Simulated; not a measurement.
# SnSe (Pnma): band gap by G0W0 on PBE

Wanted: the gap of SnSe (Pnma) with a many-body correction, and the time that it takes.

Main program and level: unnamed code; PBE, then G0W0 on it, plane waves, PAW.

**The experiments to reproduce.**

- Gap 1.07 eV: lowest direct transition E1, y-polarised, valley on Gamma-Y (PR value); photoreflectance, Aspnes fit; 20 K; bulk crystal (exfoliated Bridgman single crystal) (“Linear dichroism of the optical properties of SnS and SnSe van der Waals crystals”, 2024, arxiv:2409.17412).

- Gap 0.8 eV: indirect optical gap from linear fit of optical conductivity (2D indirect-gap form, phonon energy neglected); optical reflectance, Kramers-Kronig; 300 K; bulk crystal (Bridgman single crystal, freshly cleaved, unintentionally p-type) (“Quasi-two-dimensional thermoelectricity in SnSe”, 2018, arxiv:1802.08069).

- Gap 0.923 eV: experimental band gap quoted from earlier work; bulk crystal (literature SnSe) (quoted in “Giant Seebeck effect in Ge-doped SnSe”, 2016, pmc:4890000).

- Gap 0.89 eV: fundamental indirect gap at room temperature; optical absorption; 300 K; bulk crystal (exfoliated Bridgman single crystal) (“Linear dichroism of the optical properties of SnS and SnSe van der Waals crystals”, 2024, arxiv:2409.17412).

- Gap 0.86 eV: band gap at room temperature, lower end of reported range; earlier reports; 300 K; bulk crystal (quoted in “Direct observation of double valence-band extrema and anisotropic effective masses of the thermoelectric material SnSe”, 2017, arxiv:1712.09198).

This is a selection; 1 further report is not listed.

Most raw output is cut from this account.

In doubt: the program warns that the response may not be converged on this k-mesh (in some of the runs), which bears on dielectric and field responses; masses and optical values from hybrid runs of this build are listed as unsure (in some of the runs), which bears on the screening that GW takes from such a start.

## 1. The structure

Symmetry: Pnma, No. 62, orthorhombic system. The conventional cell has a = 11.502 Å, b = 4.154 Å, c = 4.444 Å, α = 90.00°, β = 90.00°, γ = 90.00°. Nearest to Sn lie 3 Se at 2.71 to 2.72 Å. Nearest to Se lie 3 Sn at 2.71 to 2.72 Å. Farther neighbours and most contacts between anions are not listed.

The start is a cell given as: measured lattice (from a paper), with positions from the Materials Project. The default PAW set here is soft_2. Its files were made with PBE.

## 2. Relaxing the structure

The structure is relaxed first.

This step: DFT, PBE, plane waves, PAW.

File input.yaml:

```yaml
crystal:
  lattice:
    - [11.5022, 0.0, 0.0]
    - [0.0, 4.154, 0.0]
    - [0.0, 0.0, 4.4445]
  atoms:
    - { symbol: Sn, position: [0.61878685, 0.75, 0.3765543] }
    - { symbol: Sn, position: [0.88121315, 0.25, 0.8765543] }
    - { symbol: Sn, position: [0.38121315, 0.25, 0.6234457] }
    - { symbol: Sn, position: [0.11878685, 0.75, 0.1234457] }
    - { symbol: Se, position: [0.14855303, 0.25, 0.5091818] }
    - { symbol: Se, position: [0.64855303, 0.25, 0.9908182] }
    - { symbol: Se, position: [0.35144697, 0.75, 0.0091818] }
    - { symbol: Se, position: [0.85144697, 0.75, 0.4908182] }
kpoints:
  mp_grid: { grid: [2, 6, 4] }
hamiltonian:
  xc: pbe
scf:
  occupations: { method: fermi_dirac, width: 0.02 }
relax:
  f_tol: 0.02
  max_steps: 60
```

On the command line:

```bash
$ dft run input.yaml --threads 3 --pin off --max-ram 92160MiB --backend cuda --events-out ev --progress --plain --runs-dir out --devices 1 --max-vram 13GiB
```

It took 6.9 s on 1 × NVIDIA H100 80GB HBM3 (shared by 6 runs) with 3 threads of AMD EPYC 7R13 (Zen 3), shared host; peak memory 1 GiB; 12 s of CPU time.

The steps of the relaxation:

| step | energy less that of the first step (eV) | largest force component (eV/Å) |
| --- | --- | --- |
| 1 | 0.0000 | 0.5363 |
| 2 | -0.0530 | 0.5107 |
| 3 | -0.1834 | 0.1315 |
| 4 | -0.1907 | 0.0522 |
| 5 | -0.1925 | 0.0104 |

The run keeps the 8 symmetry operations that it works with, so distortions that break them were not tested.

The atoms that moved most (Å):

| atom | dx | dy | dz | length |
| --- | --- | --- | --- | --- |
| Sn3 | 0.008 | 0.000 | -0.093 | 0.094 |
| Sn1 | -0.008 | 0.000 | 0.093 | 0.094 |
| Sn4 | -0.008 | 0.000 | -0.093 | 0.094 |
| Sn2 | 0.008 | 0.000 | 0.093 | 0.094 |
| Se7 | 0.060 | 0.000 | 0.062 | 0.086 |
| Se5 | -0.060 | 0.000 | 0.062 | 0.086 |
| Se6 | -0.060 | 0.000 | -0.062 | 0.086 |
| Se8 | 0.060 | 0.000 | -0.062 | 0.086 |

The relaxed structure:

```cif
data_structure
_symmetry_space_group_name_H-M 'P 1'
_symmetry_Int_Tables_number 1
_cell_length_a 11.5022
_cell_length_b 4.1540
_cell_length_c 4.4445
_cell_angle_alpha 90.000
_cell_angle_beta 90.000
_cell_angle_gamma 90.000
_cell_volume 212.36
loop_
_atom_site_label
_atom_site_type_symbol
_atom_site_fract_x
_atom_site_fract_y
_atom_site_fract_z
_atom_site_occupancy
Sn1 Sn 0.61809 0.75000 0.39754 1
Sn2 Sn 0.88191 0.25000 0.89754 1
Sn3 Sn 0.38191 0.25000 0.60246 1
Sn4 Sn 0.11809 0.75000 0.10246 1
Se5 Se 0.14335 0.25000 0.52321 1
Se6 Se 0.64335 0.25000 0.97679 1
Se7 Se 0.35665 0.75000 0.02321 1
Se8 Se 0.85665 0.75000 0.47679 1
```

## 3. Bands along the symmetry lines

Levels along a band path and on the mesh show where this functional puts the band edges.

File input.yaml:

```yaml
crystal:
  lattice:
    - [11.5022, 0.0, 0.0]
    - [0.0, 4.154, 0.0]
    - [0.0, 0.0, 4.4445]
  atoms:
    - { symbol: Sn, position: [0.6180906623, 0.75, 0.397535038] }
    - { symbol: Sn, position: [0.8819093377, 0.25, 0.897535038] }
    - { symbol: Sn, position: [0.3819093377, 0.25, 0.602464962] }
    - { symbol: Sn, position: [0.1180906623, 0.75, 0.102464962] }
    - { symbol: Se, position: [0.1433532693, 0.25, 0.5232051378] }
    - { symbol: Se, position: [0.6433532693, 0.25, 0.9767948622] }
    - { symbol: Se, position: [0.3566467307, 0.75, 0.0232051378] }
    - { symbol: Se, position: [0.8566467307, 0.75, 0.4767948622] }
kpoints:
  mp_grid: { grid: [2, 6, 6] }
  band_path:
    path:
      - [[0.0, 0.0, 0.0], [0.5, 0.0, 0.0], [0.5, 0.5, 0.0], [0.0, 0.5, 0.0], [0.0, 0.0, 0.0], [0.0, 0.0, 0.5], [0.5, 0.0, 0.5], [0.5, 0.5, 0.5], [0.0, 0.5, 0.5], [0.0, 0.0, 0.5]]
      - [[0.5, 0.0, 0.0], [0.5, 0.0, 0.5]]
      - [[0.0, 0.5, 0.0], [0.0, 0.5, 0.5]]
      - [[0.5, 0.5, 0.0], [0.5, 0.5, 0.5]]
    npoints: 10
hamiltonian:
  xc: pbe
scf:
  occupations: { method: fermi_dirac, width: 0.02 }
  n_extra_bands: 6
output:
  eigenvalues: true
  forces: true
  stress: true
  write_density: true
  write_potential: true
  elf: true
  volumetric_format: npy
```

Run time: 7.3 s. Hardware: 1 × NVIDIA H100 80GB HBM3 (shared by 6 runs) with 3 threads; peak memory 1.2 GiB.

Numbers from this step:

```yaml
pressure: 2.089 GPa
filled_bands: 60
gap: 0.4534 eV
valence_top_at: k = (0.000, 0.000, 0.350)
conduction_bottom_at: k = (0.000, 0.333, 0.000)
least_direct_gap: 0.6544 eV
```

Over mesh and path the gap is 0.453 eV, from k = (0.000, 0.000, 0.350) to k = (0.000, 0.333, 0.000). The least direct gap found is 0.654 eV, at k = (0.000, 0.333, 0.000).

Electronic bands along the path, in eV, zero at the top of the highest nominally filled band:

| point | band 57 | band 58 | band 59 | band 60 | band 61 | band 62 | band 63 | band 64 |
| --- | --- | --- | --- | --- | --- | --- | --- | --- |
| Γ | -1.59 | -1.26 | -0.78 | -0.57 | 0.61 | 2.86 | 3.05 | 3.06 |
| halfway | -1.83 | -1.67 | -0.71 | -0.57 | 1.38 | 2.69 | 2.82 | 3.17 |
| X | -1.88 | -1.88 | -0.61 | -0.61 | 2.54 | 2.54 | 2.69 | 2.69 |
| halfway | -1.61 | -1.61 | -0.53 | -0.53 | 1.56 | 1.56 | 2.44 | 2.44 |
| S | -1.04 | -1.04 | -1.04 | -1.04 | 1.36 | 1.36 | 1.36 | 1.36 |
| halfway | -1.10 | -1.10 | -0.89 | -0.89 | 1.07 | 1.07 | 1.43 | 1.43 |
| Y | -1.03 | -1.03 | -0.80 | -0.80 | 0.92 | 0.92 | 1.30 | 1.30 |
| halfway | -1.54 | -0.86 | -0.76 | -0.36 | 0.96 | 1.04 | 2.28 | 2.39 |
| Γ | -1.59 | -1.26 | -0.78 | -0.57 | 0.61 | 2.86 | 3.05 | 3.06 |
| halfway | -1.24 | -1.14 | -0.61 | -0.33 | 0.92 | 1.35 | 2.15 | 2.21 |
| Z | -0.82 | -0.82 | -0.25 | -0.25 | 1.22 | 1.22 | 1.57 | 1.57 |
| halfway | -0.61 | -0.61 | -0.22 | -0.22 | 1.13 | 1.13 | 1.60 | 1.60 |
| U | -0.48 | -0.48 | -0.24 | -0.24 | 1.17 | 1.17 | 1.62 | 1.62 |
| halfway | -1.85 | -1.85 | -1.21 | -1.21 | 2.26 | 2.26 | 3.08 | 3.08 |
| R | -1.60 | -1.60 | -1.60 | -1.60 | 2.41 | 2.41 | 2.41 | 2.41 |
| halfway | -2.06 | -2.06 | -1.44 | -1.44 | 2.41 | 2.41 | 2.76 | 2.76 |
| T | -2.37 | -2.37 | -1.49 | -1.49 | 2.58 | 2.58 | 3.00 | 3.00 |
| halfway | -1.53 | -1.53 | -0.96 | -0.96 | 1.40 | 1.40 | 3.05 | 3.05 |
| Z | -0.82 | -0.82 | -0.25 | -0.25 | 1.22 | 1.22 | 1.57 | 1.57 |
| jump to X | -1.88 | -1.88 | -0.61 | -0.61 | 2.54 | 2.54 | 2.69 | 2.69 |
| halfway | -1.30 | -1.30 | -0.65 | -0.65 | 1.92 | 1.92 | 2.48 | 2.48 |
| U | -0.48 | -0.48 | -0.24 | -0.24 | 1.17 | 1.17 | 1.62 | 1.62 |
| jump to Y | -1.03 | -1.03 | -0.80 | -0.80 | 0.92 | 0.92 | 1.30 | 1.30 |
| halfway | -2.02 | -2.02 | -0.99 | -0.99 | 1.27 | 1.27 | 2.87 | 2.87 |
| T | -2.37 | -2.37 | -1.49 | -1.49 | 2.58 | 2.58 | 3.00 | 3.00 |
| jump to S | -1.04 | -1.04 | -1.04 | -1.04 | 1.36 | 1.36 | 1.36 | 1.36 |

Electrostatic potential energy in the ac plane at fractional y = 0.250, with atoms of Sn and Se within 0.2 Å of it. With pseudopotentials it is smooth inside the atoms' cores, unlike the true potential.

Ten even steps from '0' (-10 eV) to '9' (18 eV), each cell a mean:
```
67777788877666777611430253199813
67777777775434577730000463099813
77765567752010257764225664025204
77510025630796037777667776411146
76203203521999236777777877655667
76114402530686147777778887777777
76202203652011257777778888877888
87510026775434677777777888877888
87765567777767778777667787777778
77777778887777888764225777665667
77777788888888888730000466410146
77777788887777787611430264036305
```
Columns run along a (11.5 Å; values clipped at the 3rd and 97th percentile), rows up along c (4.4 Å). Atoms in or near the plane, at fractional coordinates: Sn at (0.88, 0.90), Sn at (0.38, 0.60), Se at (0.14, 0.52), Se at (0.64, 0.98).

ELF in the ac plane at fractional y = 0.250, with atoms of Sn and Se within 0.2 Å of it. It is the smooth field of the valence electrons, not physical close to the nuclei.

Ten even steps from '0' (0.00) to '9' (0.82), each cell a mean:
```
51011100001221103897338973200035
31245542112233212799889963200035
22689985323333432489998742321244
25999998533101443246776322233332
38985699632000354112222101122221
38972389733101455100000000111100
37985689633334564100000000000000
15898887523445651012332100000000
02578875211234310135775310012210
10234532000011001478988632234553
30011110000000002799789863344556
41000000000110003897338973321246
```
Columns run along a (11.5 Å), rows up along c (4.4 Å). Atoms in or near the plane, at fractional coordinates: Sn at (0.88, 0.90), Sn at (0.38, 0.60), Se at (0.14, 0.52), Se at (0.64, 0.98).

## 4. The quasiparticle correction

G0W0 replaces the xc potential by a self-energy built once from the orbitals of the start. Levels are corrected in the window of bands that the input names, at points of the mesh.

This step: G0W0 on PBE, plane waves, PAW.

input.yaml, the sections that differ from step 3:

```yaml
kpoints:
  mp_grid: { grid: [2, 4, 4] }
scf:
  occupations: { method: fixed }
gw:
  n_empty_bands: 975
  ecut_chi: 160.0
  qp_bands: [v2, c2]
  qp_kpoints: band_edges
  screening: { model: contour_deformation }
# crystal, hamiltonian: as in step 3
# output: removed
```

Run time: 1.7 min. Hardware: 1 × NVIDIA H100 80GB HBM3 (shared by 6 runs) with 3 threads; peak memory 5.1 GiB.

This step gave:

```yaml
bands_summed: 1035
rpa_eps_infinity_on_this_mesh_eigenvalues: 15.43, 16.81, 25.16
plane_waves_in_the_screening_matrix: 1003
q_points_in_the_mesh: 32
g0w0_gap_over_the_corrected_points: 1.152 eV
k_of_the_valence_top: 0, 0, -0.5
k_of_the_conduction_bottom: 0, 0, 0
starting_gap_on_the_mesh: 0.8500 eV
z_at_the_valence_top: 0.7572
z_at_the_conduction_bottom: 0.7724
least_direct_g0w0_gap_over_the_corrected_points: 1.543 eV
```

Over 12 of 18 irreducible mesh points the G0W0 gap is 1.152 eV, from k = (0.000, 0.000, -0.500) to k = Γ. The PBE gap of this run on the mesh is 0.850 eV. Other states bound it: the two that bound the G0W0 gap lie 0.862 eV apart in PBE, so state for state the correction is 1.152 − 0.862 = +0.290 eV, while gap against gap it is 1.152 − 0.850 = +0.302 eV. The start of this run differs from the step before in mesh (2×6×6 and 2×4×4).

Labels follow the order of the start: v1 is the top filled band, c1 the lowest empty one; levels that stay degenerate share a row, the window can cut a multiplet, doubted levels are not marked in this list, bands outside the window were not corrected, and the list may be a part of the corrected levels. Levels before and after the correction, in eV, zero at the valence-band top of each column:

|  | conduction bottom | valence top |
| --- | --- | --- |
| Kohn-Sham | 0.85 | 0.00 |
| G0W0 | 1.15 | 0.00 |

|  | level | occupation | energy (eV) |
| --- | --- | --- | --- |
| Kohn-Sham | Γ v2 | 2 | -0.540 |
| Kohn-Sham | Γ v1 | 2 | -0.331 |
| Kohn-Sham | Γ c1 | 0 | 0.850 |
| Kohn-Sham | Γ c2 | 0 | 3.103 |
| Kohn-Sham | (0 0 -0.5) v2-v1 | 2 | -0.012 |
| Kohn-Sham | (0 0 -0.5) c1-c2 | 0 | 1.465 |
| G0W0 | Γ v2 | 2 | -0.604 |
| G0W0 | Γ v1 | 2 | -0.391 |
| G0W0 | Γ c1 | 0 | 1.152 |
| G0W0 | Γ c2 | 0 | 3.493 |
| G0W0 | (0 0 -0.5) v2-v1 | 2 | 0.000 |
| G0W0 | (0 0 -0.5) c1-c2 | 0 | 1.768 |

The parts of the quasiparticle energy for the two states that bound the G0W0 gap, in eV on the run's own scale (QP = start + Σx + Σc − Vxc, with Σc at the quasiparticle energy):

| edge | k | band | start | Σx | Σc | Vxc | Z | QP |
| --- | --- | --- | --- | --- | --- | --- | --- | --- |
| valence top | (0.000, 0.000, -0.500) | 59 | 8.881 | −15.000 | 0.195 | −14.349 | 0.757 | 8.426 |
| conduction bottom | Γ | 61 | 9.743 | −8.558 | −3.387 | −11.780 | 0.772 | 9.578 |

## 5. Spin-orbit coupling in PBE

This run has two-component orbitals with spin-orbit coupling.

This step: DFT, PBE with spin-orbit coupling, plane waves, PAW.

input.yaml, the sections that differ from step 4:

```yaml
kpoints:
  mp_grid: { grid: [2, 6, 6] }
  band_path:
    path:
      - [0.0, 0.0, 0.0]
      - [0.5, 0.0, 0.0]
      - [0.5, 0.5, 0.0]
      - [0.0, 0.5, 0.0]
      - [0.0, 0.0, 0.5]
      - [0.5, 0.0, 0.5]
      - [0.5, 0.5, 0.5]
      - [0.0, 0.5, 0.5]
      - [0.0, 0.0, 0.35]
      - [0.0, 0.3333333333, 0.0]
    npoints: 1
scf:
  occupations: { method: fermi_dirac, width: 0.02 }
  n_extra_bands: 12
magnetization:
  noncollinear: true
  spin_orbit: true
output:
  eigenvalues: true
  forces: true
  stress: true
# crystal, hamiltonian: as in step 4
# gw: removed
```

Run time: 13 s. Hardware: 1 × NVIDIA H100 80GB HBM3 (shared by 6 runs) with 3 threads; peak memory 1.3 GiB; 18 s of CPU time.

Numbers from this step:

- pressure: 2.071 GPa
- gap: 0.4261 eV
- valence top at: k = (0.000, 0.000, 0.350)
- conduction bottom at: k = (0.000, 0.333, 0.000)
- least direct gap: 0.6381 eV

Over mesh and listed points the gap is 0.426 eV, from k = (0.000, 0.000, 0.350) to k = (0.000, 0.333, 0.000). The least direct gap found is 0.638 eV, at k = (0.000, 0.333, 0.000). PBE+SOC against PBE: 0.426 − 0.453 = −0.027 eV, with the same mesh, set of files (read in its fully relativistic form for the spin-orbit run) and cutoff, and both edges at the same k points. The spin-orbit run sees mesh and listed points alone, so its gap is an upper bound: the coupling can move an edge off these points, and the change over the zone, its sign included where it is small, is not known.

## 6. The runs together

Each gap is the least one over the points named; times are wall times on shared hosts, not benchmarks. A G0W0 time includes the run's own self-consistent start. Runs with listed points see these and the mesh alone, so an edge that moves elsewhere is missed. Rows marked * are further runs, not shown as steps, whose inputs differ from the G0W0 step on the same start in the columns given; solver thresholds can differ too.

| level | mesh | files, cutoff | bands summed, screening | points | gap (eV) | valence top | conduction bottom | least direct gap (eV) | time |
| --- | --- | --- | --- | --- | --- | --- | --- | --- | --- |
| PBE | 2×6×6 | soft_2 PAW, 420 eV | - | mesh and path | 0.453 | (0.000, 0.000, 0.350) | (0.000, 0.333, 0.000) | 0.654 | 7.3 s |
| PBE+SOC | 2×6×6 | soft_2 PAW, 420 eV | - | mesh and listed points | 0.426 | (0.000, 0.000, 0.350) | (0.000, 0.333, 0.000) | 0.638 | 13 s |
| G0W0@PBE* | 2×4×4 | soft_2 PAW, 420 eV | 220, 48 eV | 12 of 18 irreducible mesh points | 0.944 | (-0.500, 0.000, -0.500) | Γ | 1.390 | 26 s |
| G0W0@PBE* | 2×4×4 | soft_2 PAW, 420 eV | 513, 96 eV | 12 of 18 irreducible mesh points | 1.072 | (-0.500, 0.000, -0.500) | Γ | 1.482 | 41 s |
| G0W0@PBE | 2×4×4 | soft_2 PAW, 420 eV | 1035, 160 eV | 12 of 18 irreducible mesh points | 1.152 | (0.000, 0.000, -0.500) | Γ | 1.543 | 1.7 min |
| G0W0@PBE* | 2×4×4 | soft_2 PAW, 420 eV | 513, 96 eV, plasmon pole | 12 of 18 irreducible mesh points | 1.021 | (-0.500, 0.000, -0.500) | Γ | 1.463 | 76 s |

Computed less measured, in eV, for the reports listed at the start; nothing is added to the computed values:

| row | computed (eV) | 1.07 eV (2024) | 0.8 eV (2018) | 0.923 eV (quoted 2016) | 0.89 eV (2024) | 0.86 eV (quoted 2017) |
| --- | --- | --- | --- | --- | --- | --- |
| PBE, gap | 0.453 | −0.617 | −0.347 | −0.470 | −0.437 | −0.407 |
| PBE+SOC, gap | 0.426 | −0.644 | −0.374 | −0.497 | −0.464 | −0.434 |
| G0W0@PBE, gap | 1.152 | +0.082 | +0.352 | +0.229 | +0.262 | +0.292 |
| G0W0@PBE, least direct gap | 1.543 | +0.473 | +0.743 | +0.620 | +0.653 | +0.683 |

## 7. Outcome

- PBE gap over mesh and path: 0.453 eV, from k = (0.000, 0.000, 0.350) to k = (0.000, 0.333, 0.000)
- G0W0@PBE gap over 12 of 18 irreducible mesh points: 1.152 eV, from k = (0.000, 0.000, -0.500) to k = Γ
- PBE+SOC gap over mesh and listed points: 0.426 eV
- GW settings: 2×4×4 mesh, 975 empty bands, screening to 160 eV
- known limits: finite bands, screening cutoff and k mesh; no spin-orbit coupling in G0W0; large ε∞ on the G0W0 mesh

**Reading.** Over 12 of 18 irreducible mesh points the G0W0 gap is 1.152 eV, from k = (0.000, 0.000, -0.500) to k = Γ. The PBE gap of this run on the mesh is 0.850 eV. Other states bound it: the two that bound the G0W0 gap lie 0.862 eV apart in PBE, so state for state the correction is 1.152 − 0.862 = +0.290 eV, while gap against gap it is 1.152 − 0.850 = +0.302 eV. The valence state moves by 8.426 − 8.881 = −0.455 eV and the conduction state by 9.578 − 9.743 = −0.165 eV, on the run's own scale; how far single levels stand from their limit in bands is not shown. Over mesh and path, PBE puts the valence top at k = (0.000, 0.000, 0.350) and conduction bottom at k = (0.000, 0.333, 0.000), where no G0W0 correction was computed. The G0W0 gap over the whole zone is therefore not known from this run; at its settings it can only be equal to or under the 1.152 eV found, and no correction is carried over from another point. For the start itself the gap is 0.453 eV over mesh and path and 0.850 eV on the mesh of the G0W0 run, in runs that differ in mesh (2×6×6 and 2×4×4). From 220 bands and 48 eV to 1035 bands and 160 eV the gap moves by 1.152 − 0.944 = +0.208 eV (rung by rung 0.944, 1.072, 1.152 eV); bands and screening cutoff rise together, so their parts are not told apart. The states that bound the gap change along the series, so no limit is drawn and it is not known. With the plasmon pole model in place of the contour deformation model and all else as in the G0W0@PBE row with 513 bands, the gap differs by 1.021 − 1.072 = −0.051 eV. G0W0 on other starts in this series, not shown as steps and not all at these settings: 1.227 eV on HSE06 (2×4×4, soft_2 PAW, 513 bands, 96 eV) and 1.079 eV on LDA (2×4×4, soft_2 PAW, 513 bands, 96 eV). PBE+SOC against PBE: 0.426 − 0.453 = −0.027 eV, with the same mesh, set of files (read in its fully relativistic form for the spin-orbit run) and cutoff, and both edges at the same k points. The spin-orbit run sees mesh and listed points alone, so its gap is an upper bound: the coupling can move an edge off these points, and the change over the zone, its sign included where it is small, is not known. What spin-orbit coupling does to the G0W0 levels was not computed, so no sum with the G0W0 gap is formed. Against experiment, G0W0@PBE at 1.152 eV lies +0.082 eV from 1.07 eV (2024), +0.352 eV from 0.8 eV (2018), +0.229 eV from 0.923 eV (quoted 2016), +0.262 eV from 0.89 eV (2024) and +0.292 eV from 0.86 eV (quoted 2017). The reports themselves run from 0.8 eV to 1.07 eV. The differences hold parts that these runs do not separate: finite bands, cutoffs and mesh, points of the zone that were not corrected, the start of G0W0, spin-orbit coupling missing from it, static nuclei, no electron-hole attraction, and what each experiment reads as the gap. How much each gives is not known from the steps shown. The G0W0 runs are scalar-relativistic. The largest eigenvalue of the RPA ε∞ is large: 25 in G0W0@PBE (2×4×4, 1035 bands), 25 in G0W0@PBE (2×4×4, 220 bands), 25 in G0W0@PBE (2×4×4, 513 bands) and 25 in G0W0@PBE (2×4×4, 513 bands). A perturbation-theory run of this series on PBE, not shown as a step (2×6×6 (response on 1008 points) mesh, soft_2 PAW), gives 19.0, 20.7 and 23.6 (stated error 0.9). No pair of G0W0 runs that differ in the mesh alone is shown (2×4×4 is a supercell whose nearest images lie 17 Å apart), so the error from the mesh is not known here. G0W0@PBE runs of this series with other atomic data on the same mesh, not shown as steps, give 1.060 eV (hard PAW, 640 eV, 529 bands, screening to 96 eV; the table's row with the same empty bands and screening cutoff has 1.072 eV); where bands and cutoffs differ too, the part of the files is not isolated.

[Paths, hosts, dates, memory and timing lines, banners, echoed tables and standing remarks are left out of the program output.]

[Logs are printed without paths, hosts, clocks, repeated set-up lines and the standing remarks that a program may print on its own settings, such as how far it seeks lower states.]

[Runs of the session that timed out or met a known fault of the program may be left out.]

[Cells called generated may have been cut or substituted from an entry of the Crystallography Open Database or the Materials Project.]

[Hosts, paths, dates, database ids (printed as entryN), source tags and the programs' standing remarks are cut or masked in the printed files.]

[Where an RPA ε∞ is given, it is that of the G0W0 mesh and is not shown converged in it. Names of k-points follow the symmetry that the program found, which can be lower than the space group named. Band edges on a path are those of the sampled points; other points can move an edge, and change direct to indirect where valleys lie close.]

[Hybrid gaps are those of their k-mesh and are not shown converged in it.]
